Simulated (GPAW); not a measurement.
# Near-edge structure at the Ti K edge of BaTi2As2O (P4/mmm), part 2 of 3

Aim: the near-edge shape at the Ti K edge of BaTi2As2O (P4/mmm), and what the core hole does to it.

GPAW 26.7.0; X-ray absorption from dipole matrix elements to empty bands, plane-wave PAW LDA+U.

So far. Step 2 (The field without a hole): The mesh shows no gap, so the system is treated as a metal and the core electron is put at the Fermi level (neutral cell). Step 3 (Spectrum without a core hole, Ti atom 4): Main maxima below 30 eV (height): 1.0 eV (0.22), 4.8 eV (0.74), 8.4 eV (1.43), 11.9 eV (1.46), 15.1 eV (1.33), 19.5 eV (1.34) and 28.6 eV (1.10). A K edge sees empty p states. The weak features of the first eV are p character mixed into the empty d bands; the main 4p edge lies above them.

## 5. Spectrum with XCH, Ti atom 4

The holes are 8.1 Å apart. In GPAW the data set carries the hole's charge, so charge=0 means a charged cell and charge=-1 a neutral one. The excited electron is kept in the cell, where it fills the lowest empty states and screens the hole. After the field has converged, empty bands are computed with the density fixed and the dipole matrix elements are summed.

xas.py reads:

```python
import numpy as np
from ase import Atoms
from ase.parallel import parprint, paropen
from gpaw import GPAW, PW, FermiDirac, Mixer, MixerDif, setup_paths
from gpaw.test import gen
setup_paths.insert(0, '.')
gen('Ti', name='fch1s', xcname='LDA', corehole=(1, 0, 1), write_xml=True)
from gpaw.mpi import world
world.barrier()

atoms = Atoms('Ba4As8Ti8O4',
    cell=[[0, 8.129942, 0],
     [-8.129942, 0, 0],
     [4.064971, 4.064971, 7.367393]],
    scaled_positions=[[0, 0, 0.5],
     [0, 0.5, 0.5],
     [0.5, 0, 0.5],
     [0.5, 0.5, 0.5],
     [0.6215025, 0.3784975, 0.756995],
     [0.6215025, 0.8784975, 0.756995],
     [0.1215025, 0.3784975, 0.756995],
     [0.1215025, 0.8784975, 0.756995],
     [0.8784975, 0.1215025, 0.243005],
     [0.8784975, 0.6215025, 0.243005],
     [0.3784975, 0.1215025, 0.243005],
     [0.3784975, 0.6215025, 0.243005],
     [0, 0.75, 0],
     [0, 0.25, 0],
     [0.5, 0.75, 0],
     [0.5, 0.25, 0],
     [0.25, 0, 0],
     [0.25, 0.5, 0],
     [0.75, 0, 0],
     [0.75, 0.5, 0],
     [0.25, 0.75, 0],
     [0.25, 0.25, 0],
     [0.75, 0.75, 0],
     [0.75, 0.25, 0]],
    pbc=True)
atoms.calc = calc = GPAW(legacy_gpaw=True, mode=PW(500), xc='LDA', setups={'Ti': ':d,3', 12: 'fch1s:d,3'},
    kpts={'size': (3, 3, 3), 'gamma': True}, occupations=FermiDirac(0.1),
    charge=-1, mixer=Mixer(0.05, 8, 50), maxiter=150,
    convergence={'density': 0.0001}, txt='scf.txt')
energy = atoms.get_potential_energy() + calc.get_reference_energy()
ef = calc.get_fermi_level()
out = dict(energy=energy, fermi=ef, forces=atoms.get_forces().tolist())
parprint(f'all-electron energy {energy:.4f} eV, Fermi level {ef:.4f} eV')
ev = np.array([[calc.get_eigenvalues(k, s) for k in range(len(calc.get_ibz_k_points()))] for s in range(calc.get_number_of_spins())])
out['homo'], out['lumo'], out['counts'] = ev[ev < ef].max(), ev[ev > ef].min(), sorted(set((ev < ef).sum((0, 2)).tolist()))
out['filled'] = (ev[:, 0] < ef).sum(1).tolist()

from ase.units import Ha
from gpaw.xas import dipole_matrix_elements
nb = int(calc.get_number_of_electrons() / 2) + 331
top, nb = nb, nb + 8 + nb // 12
nscf = calc.fixed_density(kpts={'size': (3, 3, 3), 'gamma': True}, nbands=nb,
    convergence={'bands': top, 'eigenstates': 1e-5}, maxiter=60, txt='nscf.txt')
cell = atoms.cell.array
ops = [cell.T @ U.T @ np.linalg.inv(cell.T) for U in nscf.wfs.kd.symmetry.op_scc]
E = np.arange(-6, 34, 0.1)
fwhm = np.interp(E, [4, 25], [0.94, 3.5])
Y, X, zero, highest = 0, 0, 1e9, 1e9
for spin in range(nscf.get_number_of_spins()):
    wfs = nscf.wfs
    A = dipole_matrix_elements(wfs.setups[12])
    eps = np.zeros((wfs.kd.nibzkpts, nb))
    d = np.zeros((3, A.shape[1], wfs.kd.nibzkpts, nb), complex)
    for kpt in wfs.kpt_u:
        if kpt.s == spin and 12 in kpt.P_ani:
            eps[kpt.k] = kpt.eps_n * Ha
            d[:, :, kpt.k] = (kpt.weight * wfs.nspins / 2) ** 0.5 * np.inner(A, kpt.P_ani[12])
    world.sum(eps)
    world.sum(d)
    T = np.einsum('amkn,bmkn->abkn', d, d.conj()).real
    T = sum(np.einsum('ai,ijkn,bj->abkn', R, T, R) for R in ops) / len(ops)
    empty = eps > ef
    zero, highest = min(zero, eps[empty].min()), min(highest, eps[:, top - 1].min())
    lines = [(eps, T, empty)] if spin == 0 else lines + [(eps, T, empty)]
for eps, T, empty in lines:
    f = np.einsum('aakn->akn', T).reshape(3, -1)
    x = eps.ravel() - zero
    w = np.interp(x, E, fwhm) / 2.35482
    g = np.exp(-0.5 * ((E[:, None] - x) / w) ** 2) / (w * (2 * np.pi) ** 0.5)
    Y = Y + (f * empty.ravel()) @ g.T
    X = X + (f * ~empty.ravel()) @ g.T
out.update(E=E.round(2).tolist(), xas=Y.tolist(), xes=X.tolist(), zero=zero, valid=highest - zero, nk=len(eps), nb=nb)
for i in range(0, len(E), 10):
    parprint(f'{E[i]:7.2f}', *(f'{v:10.3e}' for v in Y[:, i]))
import json
with paropen('out.json', 'w') as f:
    json.dump(out, f)
```

The run is started by

```bash
> OMP_NUM_THREADS=1 mpirun -n 4 gpaw python xas.py
```

Numbers of over 12 decimals in the logs are rounded to 6 here.

Log:

```text
Input parameters:
  charge: -1
  convergence: {density: 0.0001}
  kpts: {gamma: True,
         size: (3, 3, 3)}
  maxiter: 150
  mixer: {backend: pulay,
          beta: 0.05,
          method: separate,
          nmaxold: 8,
          weight: 50}
  mode: {ecut: 500.0,
         name: pw}
  occupations: {fixmagmom: False,
                name: fermi-dirac,
                width: 0.1}
  setups: {12: fch1s:d,3,
           Ti: :d,3}

Initialize ...

[... PAW data sets ...]

Reference energy: -1564311.242206  # eV

Spin-paired calculation

[... convergence settings ...]
Symmetries present (total): 4
  [... symmetry matrices ...]

27 k-points: 3 x 3 x 3 Monkhorst-Pack grid
8 k-points in the irreducible part of the Brillouin zone
       k-points in crystal coordinates                weights
   0:     0.00000000    0.00000000    0.00000000          1/27
   1:     0.00000000    0.00000000    0.33333333          2/27
   2:     0.00000000    0.33333333    0.00000000          4/27
   3:     0.00000000    0.33333333    0.33333333          2/27
   4:     0.33333333    0.00000000   -0.33333333          2/27
   5:     0.33333333    0.00000000    0.33333333          4/27
   6:     0.33333333    0.33333333    0.00000000          4/27
   7:     0.33333333    0.33333333    0.33333333          8/27

Wave functions: Plane wave expansion
  Cutoff energy: 500.000 eV
  Number of coefficients (min, max): 12295, 12375
  Pulay-stress correction: 0.000000 eV/Ang^3 (de/decut=0.000000)
  Using FFTW library
  Wavefunction extrapolation:
    Improved wavefunction reuse through dual PAW basis

Occupation numbers: Fermi-Dirac:
  width: 0.1000  # eV

Eigensolver
   Davidson(niter=2)

Densities:
  Coarse grid: 49*49*49 grid
  Fine grid: 98*98*98 grid
  Total Charge: 0.000000

Density mixing:
  Method: separate
  Backend: pulay
  Linear mixing parameter: 0.05
  old densities: 8
  Width of damping distribution: 1.1
  Damping of long wavelength oscillations: 50

[... Hamiltonian set-up ...]
Number of atoms: 24
Number of atomic orbitals: 172
Number of bands in calculation: 125
Number of valence electrons: 201
Bands to converge: occupied

... initialized

Initializing position-dependent things.

Density initialized from atomic densities
Creating initial wave functions:
  125 bands from LCAO basis set

                 As        As

              As         As
                     Ba        Ba
                 As        As

                  Ba        Ba
              As         As
           O    Ti   O    Ti
         Ti         Ti
        O    Ti   O    Ti
       Ti        Ti

Atomic positions and initial magnetic moments

Positions:
   0 Ba     2.032485    2.032485    3.683696    ( 0.0000,  0.0000,  0.0000)
   1 Ba    -2.032485    2.032485    3.683696    ( 0.0000,  0.0000,  0.0000)
   2 Ba     2.032485    6.097456    3.683696    ( 0.0000,  0.0000,  0.0000)
   3 Ba    -2.032485    6.097456    3.683696    ( 0.0000,  0.0000,  0.0000)
   4 As     0.000000    8.129942    5.577080    ( 0.0000,  0.0000,  0.0000)
   5 As    -4.064971    8.129942    5.577080    ( 0.0000,  0.0000,  0.0000)
   6 As     0.000000    4.064971    5.577080    ( 0.0000,  0.0000,  0.0000)
[...]
21 O     -2.032485    2.032485    0.000000    ( 0.0000,  0.0000,  0.0000)
  22 O     -6.097456    6.097456    0.000000    ( 0.0000,  0.0000,  0.0000)
  23 O     -2.032485    6.097456    0.000000    ( 0.0000,  0.0000,  0.0000)

Unit cell:
           periodic     x           y           z      points  spacing
  1. axis:    yes    0.000000    8.129942    0.000000    49     0.1453
  2. axis:    yes   -8.129942    0.000000    0.000000    49     0.1453
  3. axis:    yes    4.064971    4.064971    7.367393    49     0.1504

  Lengths:   8.129942   8.129942   9.344863
  Angles:  115.784993  64.215007  90.000000

Effective grid spacing dv^(1/3) = 0.1606

iter:   1  -217.369162
[...]
iter:  29  -166.389255c  -6.17  -4.03c
iter:  30  -166.389298c  -5.98  -4.04c
iter:  31  -166.389288c  -6.22  -4.18c
iter:  32  -166.389288c  -6.50  -4.28c
iter:  33  -166.389285c  -6.70  -4.32c
iter:  34  -166.389316c  -6.57  -4.33c
[...]
iter:  39  -166.389396c  -6.94  -4.78c
iter:  40  -166.389407c  -7.09  -4.84c
iter:  41  -166.389409c  -7.36  -4.90c
iter:  42  -166.389416c  -7.45c -4.99c

Converged after 42 iterations.

Dipole moment: (0.156117, 0.000000, -0.000000) |e|*Ang

Energy contributions relative to reference atoms: (reference = -1564311.242206)

Kinetic:       +155.190579
Potential:     -156.123938
External:        +0.000000
XC:            -164.790117
Entropy (-ST):   -0.401145
Local:           -0.465367
SIC:             +0.000000
--------------------------
Free energy:   -166.589989
Extrapolated:  -166.389416

Showing only first 2 kpts
 Kpt  Band  Eigenvalues  Occupancy
  0    98      7.76252    1.84376
  0    99      7.81733    1.74430
  0   100      8.15099    0.39041
  0   101      8.31571    0.08926

  1    98      7.65246    1.94516
  1    99      7.94526    1.30984
  1   100      8.10671    0.54829
[...]
Fermi level: 8.00934

No gap
No difference between direct/indirect transitions

Forces in eV/Ang:
  0 Ba    0.00000   -0.01987   -0.04987
  1 Ba    0.00000    0.01987    0.04987
  2 Ba    0.00000    0.01987   -0.04987
  3 Ba    0.00000   -0.01987    0.04987
  4 As    0.00773    0.00000    0.22784
  5 As   -0.00773    0.00000    0.22784
  6 As   -0.06122    0.00000    0.32433
[...]
21 O     0.00001    0.04093    0.00000
 22 O    -0.00001    0.24453    0.00000
 23 O     0.00001   -0.04093    0.00000
Scalar-relativistic atomic LDA calculation for Ti (Titanium, Z=22)
Core hole in 1s state (1s occupation: 1.0)
600 radial gridpoints.
|------------------------------------------------|
|------------------------------------------------|
[... the atom generator's iteration count ...]

Energy contributions:
-------------------------
Kinetic:     +672.671614
XC:           -34.028348
Potential:  -1307.172598
-------------------------
Total:       -668.529332

state      eigenvalue         ekin         rmax
-----------------------------------------------
1s^1.0 :  -187.828620   240.500426        0.045
2s^2.0 :   -22.002726    43.832967        0.262
2p^6.0 :   -18.989232    43.629197        0.209
3s^2.0 :    -2.983269     9.467322        0.829
3p^6.0 :    -2.108060     8.391345        0.840
3d^2.0 :    -0.666650     5.344221        0.850
4s^2.0 :    -0.460559     1.379460        2.509
4p^0.0 :    -0.300118     0.992184        2.957
-----------------------------------------------
(units: Bohr and Hartree)

Generating PAW setup
Kinetic energy of the core from tauc = 593.006445
Cutoffs:
rc(s)=2.400
rc(p)=2.000
rc(d)=2.000
rc(vbar)=1.800
rc(comp)=2.300
rc(nct)=2.400

Kinetic energy of the core states: 589.941539
Charge: 1.0
Core electrons: 9.0
Valence electrons: 12.0
Pseudo-core charge: 0.000000
Shape function alpha=1.890
Pseudo-electron charge 5.350237
state    eigenvalue         norm
--------------------------------
3s(2) :    -2.983269     0.223229
4s(2) :    -0.460559     1.020774
3p(6) :    -2.108060     0.336604
4p(0) :    -0.300118     0.967107
3d(2) :    -0.666650     0.421304
*d    :     0.333350
--------------------------------

Diagonalizing with gridspacing h=0.050

state   all-electron     PAW
-------------------------------
3s:      -2.983269    -2.983558
3p:      -2.108060    -2.108705
3d:      -0.666650    -0.667242
*f:                   -0.026873
-------------------------------
<dir> UserWarning: Initial realspace grid (42,42,49) inconsistent with symmetries.
  warnings.warn(
<dir> UserWarning: Using symmetrized grid: (49,49,49).

  warnings.warn('Using symmetrized grid: ({},{},{}).\n'.format(*N_c))
<dir> UserWarning: Initial realspace grid (42,42,49) inconsistent with symmetries.
  warnings.warn(
<dir> UserWarning: Using symmetrized grid: (49,49,49).

  warnings.warn('Using symmetrized grid: ({},{},{}).\n'.format(*N_c))
<dir> UserWarning: Initial realspace grid (42,42,49) inconsistent with symmetries.
  warnings.warn(
<dir> UserWarning: Initial realspace grid (42,42,49) inconsistent with symmetries.
  warnings.warn(
<dir> UserWarning: Using symmetrized grid: (49,49,49).

  warnings.warn('Using symmetrized grid: ({},{},{}).\n'.format(*N_c))
<dir> UserWarning: Using symmetrized grid: (49,49,49).

  warnings.warn('Using symmetrized grid: ({},{},{}).\n'.format(*N_c))
all-electron energy -1564477.6316 eV, Fermi level 8.0093 eV
[...]
31.00  4.887e-07  4.827e-07  4.504e-07
  32.00  4.942e-07  4.524e-07  4.340e-07
  33.00  4.857e-07  4.399e-07  4.108e-07
```

Wall time 10 min (4 MPI ranks of Intel Xeon 6975P-C (Granite Rapids), shared host); peak memory 1.2 GiB.

The Ti K spectrum, Ti atom 4, excited-electron core hole (neutral cell) (energy from the lowest empty level; intensity scaled to a mean of 1 over the first 20 eV; polarised curves are means over the symmetry-equivalent atoms):

| E (eV) | isotropic | ε ⊥ c | ε ∥ c |
| --- | --- | --- | --- |
| -2.0 | 0.00 | 0.00 | 0.00 |
| -1.0 | 0.00 | 0.00 | 0.00 |
| 0.0 | 0.08 | 0.10 | 0.03 |
| 1.0 | 0.22 | 0.25 | 0.17 |
| 2.0 | 0.22 | 0.20 | 0.24 |
| 3.0 | 0.23 | 0.20 | 0.29 |
| 4.0 | 0.52 | 0.35 | 0.86 |
| 5.0 | 0.66 | 0.47 | 1.04 |
| 6.0 | 0.51 | 0.38 | 0.78 |
| 7.0 | 0.94 | 0.74 | 1.34 |
| 8.0 | 1.20 | 1.03 | 1.54 |
| 9.0 | 1.45 | 1.19 | 1.98 |
| 10.0 | 1.39 | 1.16 | 1.87 |
| 11.0 | 1.35 | 1.30 | 1.45 |
| 12.0 | 1.39 | 1.43 | 1.32 |
| 13.0 | 1.27 | 1.32 | 1.16 |
| 14.0 | 1.27 | 1.33 | 1.14 |
| 15.0 | 1.40 | 1.54 | 1.11 |
| 16.0 | 1.42 | 1.57 | 1.14 |
| 17.0 | 1.35 | 1.44 | 1.17 |
| 18.0 | 1.28 | 1.36 | 1.10 |
| 19.0 | 1.23 | 1.36 | 0.99 |
| 20.0 | 1.23 | 1.36 | 0.99 |
| 21.0 | 1.23 | 1.32 | 1.05 |
| 22.0 | 1.17 | 1.25 | 1.02 |
| 23.0 | 1.08 | 1.13 | 0.96 |
| 24.0 | 1.00 | 1.03 | 0.95 |
| 25.0 | 0.98 | 0.98 | 0.97 |
| 26.0 | 0.99 | 1.00 | 0.98 |
| 27.0 | 1.02 | 1.04 | 0.99 |
| 28.0 | 1.03 | 1.06 | 0.97 |
| 29.0 | 1.03 | 1.07 | 0.96 |
| 30.0 | 1.02 | 1.06 | 0.96 |
| 31.0 | 1.00 | 1.03 | 0.95 |
| 32.0 | 0.97 | 1.00 | 0.92 |

Main maxima below 30 eV (height): 4.7 eV (0.69), 9.3 eV (1.47), 11.8 eV (1.40), 15.6 eV (1.43) and 28.3 eV (1.03). A K edge sees empty p states, which here mix into the lowest empty bands, so that weight starts at the zero.

The total-energy difference is 4970.81 eV. One term is added: -22.68 eV, since the hole is spin-paired here and a spin-polarised one costs that much less in the free atom (computed apart). The photon energy is then 4948.13 eV. The tabulated edge of the element is 4966 eV. The functional leaves an error in such absolute values: in the free atom LDA prices this hole 13.2 eV below PBE (computed apart), and PBE is itself good to a few eV.

## 6. Cell without a hole, the energy reference

The cell and mesh change for the next run, so it gets a reference energy of its own.

scf.py reads:

```python
import numpy as np
from ase import Atoms
from ase.parallel import parprint, paropen
from gpaw import GPAW, PW, FermiDirac, Mixer, MixerDif, setup_paths
from gpaw.test import gen
setup_paths.insert(0, '.')
gen('Ti', name='nch1s', xcname='LDA', corehole=(1, 0, 0), write_xml=True)
from gpaw.mpi import world
world.barrier()

atoms = Atoms('BaAs2Ti2O',
    cell=[[4.064971, 0, 0],
     [0, 4.064971, 0],
     [0, 0, 7.367393]],
    scaled_positions=[[0.5, 0.5, 0.5],
     [0, 0, 0.756995],
     [0, 0, 0.243005],
     [0.5, 0, 0],
     [0, 0.5, 0],
     [0.5, 0.5, 0]],
    pbc=True)
atoms.calc = calc = GPAW(legacy_gpaw=True, mode=PW(500), xc='LDA', setups={'Ti': ':d,3', 3: 'nch1s:d,3'},
    kpts={'size': (4, 4, 3), 'gamma': True}, occupations=FermiDirac(0.1),
    charge=0, mixer=Mixer(0.05, 8, 50), maxiter=150,
    convergence={'density': 0.0001}, txt='scf.txt')
energy = atoms.get_potential_energy() + calc.get_reference_energy()
ef = calc.get_fermi_level()
out = dict(energy=energy, fermi=ef, forces=atoms.get_forces().tolist())
parprint(f'all-electron energy {energy:.4f} eV, Fermi level {ef:.4f} eV')
ev = np.array([[calc.get_eigenvalues(k, s) for k in range(len(calc.get_ibz_k_points()))] for s in range(calc.get_number_of_spins())])
out['homo'], out['lumo'], out['counts'] = ev[ev < ef].max(), ev[ev > ef].min(), sorted(set((ev < ef).sum((0, 2)).tolist()))
out['filled'] = (ev[:, 0] < ef).sum(1).tolist()
import json
with paropen('out.json', 'w') as f:
    json.dump(out, f)
```

The run is started by

```bash
> OMP_NUM_THREADS=1 mpirun -n 4 gpaw python scf.py
```

Log:

```text
Input parameters:
  convergence: {density: 0.0001}
  kpts: {gamma: True,
         size: (4, 4, 3)}
  maxiter: 150
  mixer: {backend: pulay,
          beta: 0.05,
          method: separate,
          nmaxold: 8,
          weight: 50}
  mode: {ecut: 500.0,
         name: pw}
  occupations: {fixmagmom: False,
                name: fermi-dirac,
                width: 0.1}
  setups: {3: nch1s:d,3,
           Ti: :d,3}

[...]
4s(2) :    -0.168799     0.990650
3p(6) :    -1.425558     0.436626
4p(0) :    -0.056429     0.981035
3d(2) :    -0.164024     0.588737
*d    :     0.835976
--------------------------------

Diagonalizing with gridspacing h=0.050

state   all-electron     PAW
-------------------------------
3s:      -2.287902    -2.288205
3p:      -1.425558    -1.426242
3d:      -0.164024    -0.164519
*f:                    0.065395
-------------------------------
all-electron energy -392362.0439 eV, Fermi level 8.0221 eV
[key lines of the parts left out:]
Converged after 28 iterations.
Dipole moment: (0.000000, -0.000000, 0.000000) |e|*Ang
Free energy:    -38.705708
Fermi level: 8.02212
```

Wall time 19 s (4 MPI ranks); peak memory 0.24 GiB; 76 s of CPU time.

(Part 2 of 3 ends here.)

[Banner, clock and machine lines of the logs are left out without a mark of their own.]

[Logs are printed without paths, hosts, clocks, repeated set-up lines and the standing remarks that a program may print on its own settings, such as how far it seeks lower states.]

[Hosts, paths, dates, database ids (printed as entryN), source tags and the programs' standing remarks are cut or masked in the printed files.]

[Lists of maxima count a maximum above −3 eV only where it reaches 4 % of the highest in the window and stands out from its surroundings by 2 % of it (1.5 % where it reaches 55 %); shoulders and weaker maxima are passed over, and of the rest the first, up to two pre-edge ones and the few strongest are named.]
